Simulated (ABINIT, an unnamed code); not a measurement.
# Do two plane-wave codes agree on CdWO4 (P2/c)?, part 3 of 3

Aim: repeat a many-body step on CdWO4 (P2/c) in a second program.

ABINIT 10.8.3 and the unnamed code; LDA and many-body steps on it, plane waves. Known limits of the many-body steps: not at the basis limit; d shell near the gap, gap tends to lie low; no spin-orbit coupling; coarse k mesh.

So far. Step 6 (ABINIT, norm-conserving, contour deformation): Against G0W0 in ABINIT (2×2×2 mesh, 197 bands, screening to 114.3 eV, Godby-Needs plasmon pole), the gap moves by −0.053 eV. Step 7 (unnamed code, norm-conserving, Godby-Needs plasmon pole): Against G0W0 in ABINIT (2×2×2 mesh, 197 bands, screening to 114.3 eV, Godby-Needs plasmon pole), the gap moves by +0.054 eV.

**8. The unnamed code, PAW, contour deformation**

This step: G0W0 on LDA, plane waves, PAW.

Input file input.yaml:

```yaml
crystal:
  lattice:
    - [5.04, 0.0, 0.0]
    - [0.0, 5.8701, 0.0]
    - [-0.1309573182, 0.0, 5.0824131071]
  atoms:
    - { symbol: Cd, position: [0.5, 0.69729, 0.25] }
    - { symbol: Cd, position: [0.5, 0.30271, 0.75] }
    - { symbol: W, position: [0.0, 0.17855, 0.25] }
    - { symbol: W, position: [0.0, 0.82145, 0.75] }
    - { symbol: O, position: [0.2018, 0.0955, 0.9504] }
    - { symbol: O, position: [0.7982, 0.0955, 0.5496] }
    - { symbol: O, position: [0.7982, 0.9045, 0.0496] }
    - { symbol: O, position: [0.2018, 0.9045, 0.4504] }
    - { symbol: O, position: [0.242, 0.3703, 0.3839] }
    - { symbol: O, position: [0.758, 0.3703, 0.1161] }
    - { symbol: O, position: [0.758, 0.6297, 0.6161] }
    - { symbol: O, position: [0.242, 0.6297, 0.8839] }
kpoints:
  mp_grid: { grid: [2, 2, 2] }
hamiltonian:
  xc: lda
scf:
  occupations: { method: fixed }
gw:
  n_empty_bands: 139
  ecut_chi: 114.29
  qp_bands: [v2, c2]
  qp_kpoints: [[0.0, 0.5, 0.0], [0.0, 0.0, 0.0]]
  screening: { model: contour_deformation }
```

The run is started by

```console
$ dft run input.yaml --threads 16 --pin off --max-ram 29491MiB --backend cpu --events-out ev --progress --plain --runs-dir out
```

Numbers of over 12 decimals in the logs are rounded to 6 here.

Log:

```text
[...]
Crystal: 12 atoms, lattice volume = 150.365 Å³
Basis set: ecut = 420 eV, 2943 PW (Γ)
Bands: 70, of which v1, the nominal top of the filled ones, is band 58 counted from 1 (57 counted from 0)
Symmetry: 4 space group operations
[...]
k-points: 8
[...]
SCF iter   1: F=—  HF=-40940.144297 eV  |F-HF|=—  |Δ(HF+E_count)|=         —  Δρ=2.14e-2  dr2=6.46e-1  ethr=1.77e-3  ⟨swp⟩=4.8  Hψ=1897  notcnv=0  defer=72
[...]
SCF iter   8: F=-40939.996385 eV  HF=-40939.996385 eV  |F-HF|=3.58e-9  |Δ(HF+E_count)|=   6.50e-7  Δρ=5.78e-6  dr2=7.94e-8  ethr=8.62e-11  ⟨swp⟩=9.1  Hψ=2114  notcnv=0
SCF 1 converged in 8 iterations: F = -40939.996385 eV  dr2 = 7.94e-8
[...]
NSCF: frozen V_eff on 8 k-points
G₀W₀ screening: q 1/8
[... further progress lines ...]
[...]
SCF converged after 8 iterations
Free energy (F): -40939.996385 eV
[...]
Internal energy: -40939.996385 eV  (E = F + TS)
E sigma→0 (E₀):  -40939.996385 eV
Fermi energy:    8.726417 eV
[...]
--- Band table (eV; the first three rows and the last of 8) ---
  k-point 0: bands = [... 54 lower, 8.0818, 8.2011, 8.4089, 8.4624, 12.0874, 12.5377, 12.5466, 12.7008, ... 8 higher]
  k-point 1: bands = [... 54 lower, 8.1657, 8.1657, 8.5992, 8.5992, 12.1256, 12.1256, 12.6062, 12.6062, ... 8 higher]
  k-point 2: bands = [... 54 lower, 7.9171, 8.0199, 8.1479, 8.7264, 11.7005, 12.5900, 12.5935, 12.9288, ... 8 higher]
  k-point 7: bands = [... 54 lower, 7.8850, 7.8850, 8.2786, 8.2786, 12.4243, 12.4243, 12.6612, 12.6612, ... 8 higher]
--- G₀W₀: contour deformation, 6 samples at zero and on the imaginary axis and 1 off it, 8 q-points, 139 empty bands' worth ---
[...]
0    57      8.4089   -26.1068     5.0992   -21.0215  0.7316     8.4228     8.4228  root
     0    58      8.4624   -27.4076     4.7863   -22.6721  0.7485     8.5131     8.5131  root
     0    59     12.0874   -14.8928    -3.7474   -20.2971  0.7826    13.7852    13.7443  root
     0    60     12.5377   -16.0901    -4.1028   -21.9410  0.7723    14.3404    14.2859  root
     2    57      8.1479   -25.7652     5.0824   -20.6673  0.7299     8.1324     8.1324  root
     2    58      8.7264   -27.6088     4.9170   -22.7510  0.7467     8.7856     8.7856  root
     2    59     11.7005   -14.9811    -4.0777   -20.7116  0.7870    13.3942    13.3533  root
     2    60     12.5900   -14.1986    -4.1156   -19.9450  0.7838    14.2646    14.2209  root
```

It took 8.1 s on 16 threads of Intel Xeon 6975P-C (Granite Rapids), shared host; peak memory 1.2 GiB.

Numbers from this step:

```yaml
g0w0_gap_on_the_points_computed: 4.568 eV
starting_gap_on_the_mesh: 2.974 eV
z_at_the_valence_top: 0.7467
z_at_the_conduction_bottom: 0.7870
k_of_the_valence_top: 0, -0.5, 0
k_of_the_conduction_bottom: 0, -0.5, 0
gap_by_the_linearised_equation: 4.609 eV
```

Against G0W0 in ABINIT (2×2×2 mesh, 197 bands, screening to 114.3 eV, contour deformation), the gap moves by −0.207 eV.

**9. The unnamed code, norm-conserving, contour deformation**

This step: G0W0 on LDA, plane waves, norm-conserving pseudopotentials.

input.yaml, as its differences from that of step 8:

```diff
@@ -22,2 +22,3 @@
   xc: lda
+  pseudopotentials: { kind: nc, accuracy: standard }
 scf:
@@ -30 +31,4 @@
   screening: { model: contour_deformation }
+  pair_densities: pseudo
+basis:
+  ecutwfc: 1278.94
```

Log:

```text
[...]
Crystal: 12 atoms, lattice volume = 150.365 Å³
Basis set: ecut = 1278.94 eV, 15641 PW (Γ)
Bands: 70, of which v1, the nominal top of the filled ones, is band 58 counted from 1 (57 counted from 0)
Symmetry: 4 space group operations
[...]
k-points: 8
[...]
0    59     12.1116   -11.8660    -3.7222   -17.1669  0.7827    13.7265    13.6902  root
     0    60     12.5638   -12.3333    -4.0801   -18.0844  0.7722    14.2835    14.2349  root
     2    57      8.1650   -24.8544     5.1648   -19.4388  0.7306     7.9131     7.9142  root
     2    58      8.7327   -26.1895     5.0132   -20.9546  0.7476     8.5102     8.5109  root
     2    59     11.7296   -11.4403    -4.0636   -17.1021  0.7867    13.3655    13.3278  root
     2    60     12.6176   -11.0017    -4.0944   -16.6562  0.7837    14.2167    14.1776  root
[key lines of the parts left out:]
SCF converged after 10 iterations
Free energy (F): -17270.617554 eV
Fermi energy:    8.732700 eV
```

Elapsed: 15 s, on 16 threads; peak memory 3.5 GiB; 3.4 min of CPU time.

This step gave:

* G0W0 gap on the points computed: 4.817 eV
* starting gap on the mesh: 2.997 eV
* k of the valence top: 0, -0.5, 0
* k of the conduction bottom: 0, -0.5, 0
* gap by the linearised equation: 4.855 eV

Against G0W0 in ABINIT (2×2×2 mesh, 197 bands, screening to 114.3 eV, contour deformation), the gap moves by +0.042 eV.

**10. Side by side**

Times are wall times on the hardware named with each run, good to a factor of about two. A run's time includes the screening step that it read.

```tsv
run	mesh	bands	screening cutoff (eV)	DFT gap (eV)	gap on the mesh (eV)	direct (eV)	ε∞ used	time
ABINIT, norm-conserving, Godby-Needs plasmon pole	2×2×2	197	114.3	2.998	4.828	4.828	5.05	-
ABINIT, norm-conserving, contour deformation	2×2×2	197	114.3	2.998	4.775	4.775	5.11	-
unnamed code, norm-conserving, Godby-Needs plasmon pole	2×2×2	197	114.29	2.997	4.882	-	4.95	12 s
unnamed code, PAW, contour deformation	2×2×2	197	114.29	2.974	4.568	-	5.00	8.1 s
unnamed code, norm-conserving, contour deformation	2×2×2	197	114.29	2.997	4.817	-	4.95	15 s
```

**11. Results**

| Quantity | Value |
| --- | --- |
| ABINIT, norm-conserving, Godby-Needs plasmon pole | 4.828 eV |
| ABINIT, norm-conserving, contour deformation | 4.775 eV |
| unnamed code, norm-conserving, Godby-Needs plasmon pole | 4.882 eV |
| unnamed code, PAW, contour deformation | 4.568 eV |
| unnamed code, norm-conserving, contour deformation | 4.817 eV |
| known limits | not at the basis limit; d shell near the gap, gap tends to lie low; no spin-orbit coupling; coarse k mesh |

**Reading.** The unnamed code, norm-conserving, Godby-Needs plasmon pole lies +0.054 eV from ABINIT, norm-conserving, Godby-Needs plasmon pole; the starts differ by −0.001 eV and the shifts by +0.055 eV. The unnamed code solves the quasiparticle equation for its root while ABINIT linearises it; linearised, the unnamed code gives 4.891 eV, +0.063 eV from ABINIT. The unnamed code, PAW, contour deformation lies −0.207 eV from ABINIT, norm-conserving, contour deformation; the starts differ by −0.023 eV and the shifts by −0.184 eV. The unnamed code solves the quasiparticle equation for its root while ABINIT linearises it; linearised, the unnamed code gives 4.609 eV, −0.166 eV from ABINIT. The unnamed code, norm-conserving, contour deformation lies +0.042 eV from ABINIT, norm-conserving, contour deformation; the starts differ by −0.001 eV and the shifts by +0.043 eV. The unnamed code solves the quasiparticle equation for its root while ABINIT linearises it; linearised, the unnamed code gives 4.855 eV, +0.080 eV from ABINIT. Rows with PAW differ in potentials and in the treatment of core-valence exchange; only pairs with norm-conserving files and the same frequency model test the programs themselves. The unnamed code builds its density on the GW mesh itself and its time holds the whole chain; ABINIT read a density from a denser mesh. Bands and cutoff are finite, so the gap is not at the basis limit. The miss can reach some tenths of an eV and take either sign; the mesh is an error of its own. In the G0W0 runs levels were corrected at 2 k points alone, so a gap called «on the mesh» is the least over those, and an edge elsewhere would be missed. The 2×2×2 mesh is coarse for this cell (its supercell is 10 Å along the shortest edge). The RPA ε∞ on it, from the LDA start, is 4.69, 5.00 and 5.18; such meshes misread the long-range screening, most where the gap is narrow. A d shell, filled or nearly so, lies near the gap. One-shot GW converges very slowly in bands there, not always from below, and on a semilocal start the gap tends to come out low; starts rich in exact exchange can overshoot instead. The many-body steps are scalar-relativistic: spin-orbit coupling is not in them.

[Paths, hosts, dates, memory and timing lines, banners, echoed tables and standing remarks are left out of the program output.]

[Logs are printed without paths, hosts, clocks, repeated set-up lines and the standing remarks that a program may print on its own settings, such as how far it seeks lower states.]

[Runs of the session that timed out or met a known fault of the program may be left out.]

[Hosts, paths, dates, database ids (printed as entryN), source tags and the programs' standing remarks are cut or masked in the printed files.]

[G0W0 gaps are taken among the corrected bands and points alone; a level outside them can change the order at an edge.]

[Where the unnamed code stands beside ABINIT at settings called matched, ABINIT's density can come from a denser mesh and the files from another edition; pairs whose starting gaps differed by over 0.03 eV were left out, so agreement reads better than it is.]
